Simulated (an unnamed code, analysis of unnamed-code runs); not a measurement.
# H_i (bond centre, by S) in Al2ZnS4 (Fd-3m), charge 0, part 2 of 2

Aim: the structure, spin and electronic states of H_i (bond centre, by S) in Al2ZnS4 (Fd-3m) with charge 0. The model is a cell of 56 host atoms with 1 H put in.

unnamed code; plane-wave PAW DFT, PBEsol; relaxation and single points of a defect supercell.

So far: Set-up; Geometry, PBEsol.

### Step 3. Levels and charges at this geometry

Level of this step: plane-wave PAW DFT, PBEsol; single point of a neutral defect supercell on the structure relaxed with PBEsol; PAW set soft_1 (unnamed code).

Defect states can disperse in a cell of this size, so the energy is taken again at a 2×2×2 shifted mesh, on the relaxed structure. This run also reports how far each state near the gap is spread, and the spin density at the nuclei.

The sampling is now a 2×2×2 shifted mesh.

File q0_M1.point/input.yaml:

```yaml
crystal:
  checkpoint: "../q0_M1.relax_smeared.run"
  host: checkpoint
basis:
  ecutwfc: 420
  xc_grid: 2
hamiltonian:
  xc: pbesol
  pseudopotentials: { kind: paw, paw: { folder: soft_1 }, xc_functional: pbe }
kpoints:
  mp_grid: { grid: [2, 2, 2], shift: [0.5, 0.5, 0.5] }
magnetization:
  spin_polarized: true
  initial_magnetization: 1
  spin_locking: { lock_magnetization: hard }
scf:
  occupations: { method: fermi_dirac, width: 0.01 }
  max_iter: 60
output:
  forces: true
  eigenvalues: true
  charged_corrections:
    epsilon: 6.54
    static_epsilon: 11.03
    defect_position: [0.317188, 0.682812, 0.682812]
  eigenstates: { localisation: true }
  populations: true
  efg: {}
  band_densities: [{ bands: [v1, v1] }, { bands: [c1, c1] }]
  write_density: true
  write_potential: true
  volumetric_format: npy
checkpoint:
  read: "../q0_M1.relax_smeared.run"
  write: "../q0_M1.point.run"
  compress: false
  write_wavefunctions: false
  write_every: 100000
```

Command:

```sh
dft run input.yaml --threads 4 --pin off --max-ram 7536MiB --backend cpu --events-out ev --progress --plain --runs-dir out
```

Numbers of over 12 decimals in the logs are rounded to 6 here.

The program printed:

```text
[...]
crystal.checkpoint: the structure is that of <dir>, a `relax` run, at its step 9: its result, under pbesol at a charge of 0 e; 57 atoms read, 0 with a starting moment; crystal.structure_sha256 for this input is
[...]
Crystal: 57 atoms, lattice volume = 992.076 Å³
Basis set: ecut = 420 eV, 19381 PW (Γ), exchange–correlation on 144×144×144 points (8 copies of the dense FFT grid, shifted against one another)
Bands: 226, of which v1, the nominal top of the filled ones, is band 169 counted from 1 (168 counted from 0)
Symmetry: 1 space group operations
[...]
k-points: 4 of 8 (time reversal used)
[...]
Starting moments: Σ|m| = 1 μB on 57 of 57 sites; this step starts from the density that it was given
[...]
SCF iter   9: F=-63029.702581 eV  HF=-63029.702581 eV  |F-HF|=1.00e-8  |Δ(HF+E_count)|=   1.12e-8  Δρ=6.35e-7 (↑6.35e-7 ↓5.70e-7)  dr2=1.29e-8  dr2_m=3.19e-10  M=1.000 μB ∫|m|=1.037 μB  ethr=2.97e-11  ⟨swp⟩=20.6  Hψ=16776  notcnv=0
SCF 1 converged in 9 iterations: F = -63029.702581 eV  dr2 = 1.29e-8
[...]
SCF converged after 9 iterations
Stability checked in part: among states of this total moment the steps that led to this state did not find it unstable. No probe was made; neither looks for a lower state of another moment (fixed_total_moment; see scf.lower_state_search)
Magnetization: 1.0000 μB (169.0000 up, 168.0000 down)
Absolute magnetization: 1.0442 μB (∫|ρ↑−ρ↓|, with the PAW one-centre terms)
[...]
Per-site moments (μB) at R_I (Å): [(0.00315974, 0.971759), (0.0037128, 0.980033), (0.001845, 0.989937), [... 54 left out ...]
Free energy (F): -63029.702581 eV
[...]
Internal energy: -63029.702580 eV  (E = F + TS)
E sigma→0 (E₀):  -63029.702581 eV
Entropy (-TS):   -0.000000 eV (-0.000 meV/atom)
Fermi energy:    8.637570 (↑ 8.722629, ↓ 7.403404) eV
[...]
--- Forces (eV/Å), atoms counted from 1 ---
  atom   1  Al    -0.01268914     0.02882387     0.01117677
  atom   2  Al    -0.04524022    -0.04267984     0.02978705
  [... 3 atoms left out ...]
  atom   6  Al    -0.01281083     0.01052174     0.03058910
  [... 5 atoms left out ...]
  atom  12  Al    -0.02789227     0.01323315     0.01408124
  [... 5 atoms left out ...]
  atom  18  Zn    -0.01127827     0.01129354     0.00965664
  [... 7 atoms left out ...]
  atom  26  S      0.09184954    -0.09315501    -0.09762553
  [... 3 atoms left out ...]
  atom  30  S      0.00274405     0.02816287     0.00384695
  [... 3 atoms left out ...]
  atom  34  S     -0.01313892    -0.03954453    -0.03816400
  [... 15 atoms left out ...]
  atom  50  S      0.03913879    -0.03713170     0.01392376
  [... 3 atoms left out ...]
  atom  54  S      0.04002733     0.01350154    -0.03682927
  [... 2 atoms left out ...]
  atom  57  H     -0.14498858     0.14468165     0.14386461
  max |Σ_I F_I| component: 1.02e-5 eV/Å
--- PAW observables at the nuclei: V_zz in 10²¹ V/m², potentials from the cell's mean, atoms counted from 1 ---
  atom   1  Al V_zz =    -0.567578   η = 0.1920   by run symmetry: allowed
            electrostatic potential = -1227.692211 V   contact ρ = 10084.118799 e/Å³   contact ρ_s (e/Å³): all electrons +0.058483, valence +0.059799
  [... 8 lines on atoms farther from the defect left out ...]
  atom   6  Al V_zz =    -0.560237   η = 0.1888   by run symmetry: allowed
[...]
atom  12  Al V_zz =    -0.571664   η = 0.1929   by run symmetry: allowed
[...]
atom  18  Zn V_zz =    +5.476342   η = 0.0008   by run symmetry: allowed
[...]
atom  26  S  V_zz =   +10.726625   η = 0.0012   by run symmetry: allowed
[...]
atom  30  S  V_zz =    +2.934017   η = 0.1566   by run symmetry: allowed
[...]
atom  34  S  V_zz =    +3.882859   η = 0.0012   by run symmetry: allowed
[...]
atom  50  S  V_zz =    +3.889833   η = 0.0029   by run symmetry: allowed
[...]
atom  54  S  V_zz =    +3.884986   η = 0.0025   by run symmetry: allowed
[...]
atom  57  H  V_zz =    +1.512855   η = 0.0007   by run symmetry: allowed
[...]
--- Band table (eV; the first three rows and the last of 8) ---
[...]
[... further k-points left out ...]
--- Löwdin populations: 57 sites ---
  site symbol       q [e]    m [muB]
     0     Al      2.5651     0.0042
     1     Al      2.5677     0.0075
  [... 3 atoms left out ...]
     5     Al      2.5652     0.0042
  [... 5 atoms left out ...]
    11     Al      2.5651     0.0042
  [... 5 atoms left out ...]
    17     Zn     10.7082     0.0396
  [... 7 atoms left out ...]
    25      S      6.0759     0.1915
  [... 3 atoms left out ...]
    29      S      6.4385     0.0015
  [... 3 atoms left out ...]
    33      S      6.4219     0.0147
  [... 15 atoms left out ...]
    49      S      6.4229     0.0143
  [... 3 atoms left out ...]
    53      S      6.4223     0.0145
  [... 2 atoms left out ...]
    56      H      1.1402     0.1945
  spilling = 0.010645 (of n_electrons = 337.000000)
--- Band densities, each state counted as filled ---
  window                                       electrons  max residual (eV)  cut levels
  bands: [v1, v1]                    1.000000 + 1.000000             1.6e-4           0
  bands: [c1, c1]                    1.000000 + 1.000000             2.6e-4           0
```

It took 2.4 min on 4 threads of Arm Neoverse V2, shared host; peak memory 4.5 GiB; 9.3 min of CPU time.

Under PBEsol at a 2×2×2 shifted mesh the largest force component on this structure is 0.14 eV/Å, so it isn't at rest in these settings.

From eigenstates.tsv, first k-point; energies on the run's zero. The participation number counts the atoms that a state is spread over, of 57; bands count from 0.

```
spin  band  energy (eV)  occupation  participation  largest share on  share
down   162        5.680        1.00           38.9               S32   0.05
down   163        5.959        1.00           34.2               S31   0.06
down   164        5.970        1.00           37.5               S32   0.05
down   165        5.984        1.00           35.8               S35   0.05
down   166        6.098        1.00           42.4               S33   0.04
down   167        6.112        1.00           43.3               S44   0.03
down   168        8.692        0.00           21.0               H57   0.13
down   169        9.070        0.00           47.7              Zn18   0.05
down   170        9.278        0.00           42.6               Al5   0.04
down   171        9.312        0.00           31.5               H57   0.09
down   172        9.809        0.00           40.9              Zn21   0.06
  up   163        5.951        1.00           34.0               S31   0.06
  up   164        5.962        1.00           37.6               S32   0.05
  up   165        5.975        1.00           35.8               S35   0.05
  up   166        6.090        1.00           42.1               S33   0.04
  up   167        6.104        1.00           43.1               S44   0.03
  up   168        8.422        1.00           12.3               H57   0.18
  up   169        9.036        0.00           48.8              Zn18   0.05
  up   170        9.193        0.00           41.9               S26   0.05
  up   171        9.261        0.00           42.6               Al2   0.04
  up   172        9.783        0.00           44.1              Zn21   0.05
  up   173        9.883        0.00           44.3              Zn18   0.05
```

Under PBEsol at the first k-point of a 2×2×2 shifted mesh, the highest filled state is spin up, spread over 12 of 57 atoms, and the lowest empty one, 0.27 eV above it, is spin down, spread over 21 of 57 atoms.

Valence electrons by atom (Löwdin), nearest atoms first, with the excess over far atoms of the same element, which can also hold differences between inequivalent host sites (the log counts sites from 0):

| atom | distance from the centre (Å) | electrons | excess |
| --- | --- | --- | --- |
| H57 | 0.05 | 1.140 | - |
| S26 | 1.43 | 6.076 | -0.362 |
| Zn18 | 1.78 | 10.708 | 0.007 |
| S50 | 2.99 | 6.423 | -0.015 |
| S54 | 3.00 | 6.422 | -0.016 |
| S34 | 3.00 | 6.422 | -0.016 |
| Al6 | 3.29 | 2.565 | -0.001 |
| Al1 | 3.29 | 2.565 | -0.001 |

The largest moments in the atoms' spheres: H57 0.07, S26 0.04, Zn18 0.02, S34 0.01, S54 0.01, S50 0.01 μB.

Isotropic hyperfine couplings from the contact spin densities (Fermi contact term with core polarisation, no dipolar part), the largest:

```
atom  isotope  distance from the centre (Å)  contact spin density (e/Å³)  A (MHz)
 H57       1H                          0.05                        0.271    179.4
Zn18     67Zn                          1.78                         4.00    166.2
 S26      33S                          1.43                         1.95     99.2
Al16     27Al                          4.11                        0.407     70.3
Al13     27Al                          4.11                        0.407     70.2
Al14     27Al                          4.11                        0.406     70.2
Zn17     67Zn                          6.16                         1.22     50.7
Zn20     67Zn                          6.16                         1.22     50.5
Zn19     67Zn                          6.16                         1.21     50.2
Al15     27Al                          5.34                        0.269     46.5
```

Spin density in the ac plane at fractional y = 0.683, through the centre, with atoms of H within 0.45 Å of it.

Ten even steps from '0' (0.00 e/Å³) to '9' (0.12 e/Å³), each cell a mean:
```
0000000000000000000000000000
0000000000000000000000000000
0000000000000000000000000000
0000000010000000000000000000
0000001221000000000000000000
0000013453100000000000000000
0000023697100000000000000000
0000012596000000000000000000
0000001110011000000000000000
0000000000232000000000000000
0000000000110000000000000000
0000000000000000000000000000
0000000000000000000000000000
0000000000000000000000000000
0000000000000000000000000000
0000000000000000000000000000
0000000000000000000000000000
0000000000000000000000000000
0000000000000000000000000000
0000000000000000000000000000
0000000000000000000000000000
0000000000000000000000000000
0000000000000000000000000000
0000000000000000000000000000
```
Columns run along a (10.0 Å), rows up along c (10.0 Å). Atoms in or near the plane, at fractional coordinates: H at (0.32, 0.69).

Electrostatic potential energy in the ac plane at fractional y = 0.683, through the centre, with atoms of H within 0.45 Å of it. With pseudopotentials it is smooth inside the atoms' cores, unlike the true potential.

Ten even steps from '_' (-26 eV) to '@' (11 eV), each cell a mean:
```
@@%%%%##%%@@@@@@@@@@@@@@@@@@@@@@@@%%%%@@@@@@%%%%####%%@@
%%##==--++%%@@@@@@@@@@@@@@@@@@%%##====**%%%%##++====**%%
%%**::__--##%%@@@@@@@@@@@@@@@@##--____::##%%**======++##
%%##++==++##%%%%@@@@@@@@@@@@@@##--____::##%%##======++%%
@@@@%%%%%%####%%@@@@@@@@@@@@@@%%**----**%%%%%%##****##%%
@@@@@@@@%%%%%%%%%%%%@@@@@@@@@@@@%%%%%%%%@@@@@@%%%%%%@@@@
@@@@@@@@@@@@%%%%++==%%@@@@@@@@@@%%####%%%%@@%%##**##%%@@
@@@@@@@@@@@@@@%%::..**%%%%@@@@%%**++++**%%%%##--__::**%%
@@@@@@@@@@@@@@@@##******##%%%%##++======##%%**______==%%
@@@@@@@@@@@@@@@@@@%%**==**%%%%##++====++##%%##::__..**%%
@@@@@@@@@@@@@@@@@@%%######%%@@%%##**++##%%@@%%##**##%%@@
@@@@@@@@@@@@@@@@@@@@%%%%@@@@@@@@%%%%%%%%@@@@@@@@@@@@@@@@
@@@@@@%%%%@@@@@@@@%%%%%%%%@@@@@@%%%%%%@@@@@@@@@@@@@@@@@@
@@%%##==--**%%@@%%**++++##%%@@%%**==++%%@@@@@@@@@@@@@@@@
@@%%--____::##%%##======++##%%##--__::##%%@@@@@@@@@@@@@@
@@%%--____::##%%##======++##%%%%++--==##%%%%%%@@@@@@@@@@
@@@@##====**%%%%%%**++++##%%@@@@%%######++==**%%@@@@@@@@
@@@@%%%%%%%%@@@@@@%%%%%%%%@@@@@@@@@@%%++..__::##@@@@@@@@
@@%%%%####%%@@@@%%######%%@@@@@@@@@@%%**::..--##%%%%@@@@
%%##++====**%%%%##--..--##@@@@@@@@@@@@%%##**####****##@@
%%**======++##%%++______++%%@@@@@@@@@@@@@@%%%%++::::++%%
%%##======++%%%%**..__..**@@@@@@@@@@@@@@@@@@%%**::::++%%
@@%%##****##%%@@%%##**##%%@@@@@@@@@@@@@@@@@@@@%%****%%@@
@@@@%%%%%%@@@@@@@@@@@@@@@@@@@@@@@@@@@@@@@@@@@@@@%%%%@@@@
```
Columns run along a (10.0 Å; values clipped at the 3rd and 97th percentile), rows up along c (10.0 Å). Atoms in or near the plane, at fractional coordinates: H at (0.32, 0.69).

Valence density in the ac plane at fractional y = 0.683, through the centre, with atoms of H within 0.45 Å of it. It is the smooth field of the valence electrons, not physical close to the nuclei.

Ten even steps from '_' (0.0 e/Å³) to '@' (1.3 e/Å³), each cell a mean:
```
....------..____________________..::::..______........__
..--++**++--..________________..==++**==::..............
::==**####==..______________..--**%%%%##==::....____....
..--++****==::..____________..--**%%%%**--::............
__..::------::..______________::==****==::..........____
______......::......__________..::----::..__....::....__
__________....::==++::..________........__....--====::..
______________::##@@++--....____............--**####==..
______________..--++++==--::..............::++%%%%%%**::
________________..--==++==--..............::==##%%##==..
__________________..--==--::..__......____....--==--::..
__________________..::::....____........________....____
____..::::..________......____..::--::..________________
__..==****==::..__............::==++++--..______________
__--**%%%%##==::............::--**####==::______________
__::**%%%%**==::..............--++****==::..____________
__..==****==::............____..::--==--====::..________
____..::::....__....::....________..::--##@@++::..______
____........__....--==--::__________..::++##==--::....__
..............::--**##**==..__________..::----==++==--..
......__......::++%%%%%%++::______________..--++####++--
..............::==##%%##==..________________::++****++::
..__......____..::--====::..________________..--====--..
__........________......______________________..::::..__
```
Columns run along a (10.0 Å), rows up along c (10.0 Å). Atoms in or near the plane, at fractional coordinates: H at (0.32, 0.69).

From the caveats of place-levels on the PBEsol run of this state at a 2×2×2 shifted mesh, each cut to its opening words:

- charge 0 (1 μB): its displacements don't fall off away from the defect: farther atoms stand 0.014 Å off the host's places

### Step 4. What came out

| Item | Value |
| --- | --- |
| charge | 0 |
| total moment | 1.00 μB, locked in the input |
| energy gained in the first finished relaxation of this state as set up | 5.30 eV, from the start as set up |
| largest displacement from the places given at the start | 0.62 Å |
| neighbours of H57 | S 1.48, Zn 1.74, S 2.96, S 2.97, S 2.97, Al 3.32, Al 3.32, Al 3.33 Å |
| highest filled state at the first k-point | spin up, spread over 12 of 57 atoms |
| lowest empty state at the first k-point | 0.27 eV above it, spin down, spread over 21 of 57 atoms |
| largest contact hyperfine coupling | 179 MHz (1H, H57) |

What this shows: At charge 0 the cell relaxes by 5.30 eV from its start (a figure that depends in part on that start) in its first finished relaxation; after the last one (PBEsol) atoms stand up to 0.62 Å from the places given at the start; at the first k-point the highest filled state is spread over 12 of 57 atoms and the lowest empty one lies 0.27 eV above it. place-levels (PBEsol) holds charge 0 at 1 μB, and puts (+1/0) at 2.25 eV above the valence top, with a gap of 2.37 eV. The energy fell by 5.302 eV from the randomly displaced start; against the sites as typed, Zn18 ends farthest off, by 0.62 Å, once the mean shift is taken out. Limits: PBEsol makes the gap too small and tends to spread out bound carriers; force components of up to 0.14 eV/Å remain in a run at the final settings.

[Logs are printed without paths, hosts, clocks, repeated set-up lines and the standing remarks that a program may print on its own settings, such as how far it seeks lower states.]

[Hosts, paths, dates, database ids (printed as entryN), source tags and the programs' standing remarks are cut or masked in the printed files.]

[A defect's name tells the site on which it was built; relaxed atoms can leave that site.]

[For some hosts the program warned that the k-mesh of the response run may be too coarse for force constants and the static dielectric constant; such warnings are not shown here.]
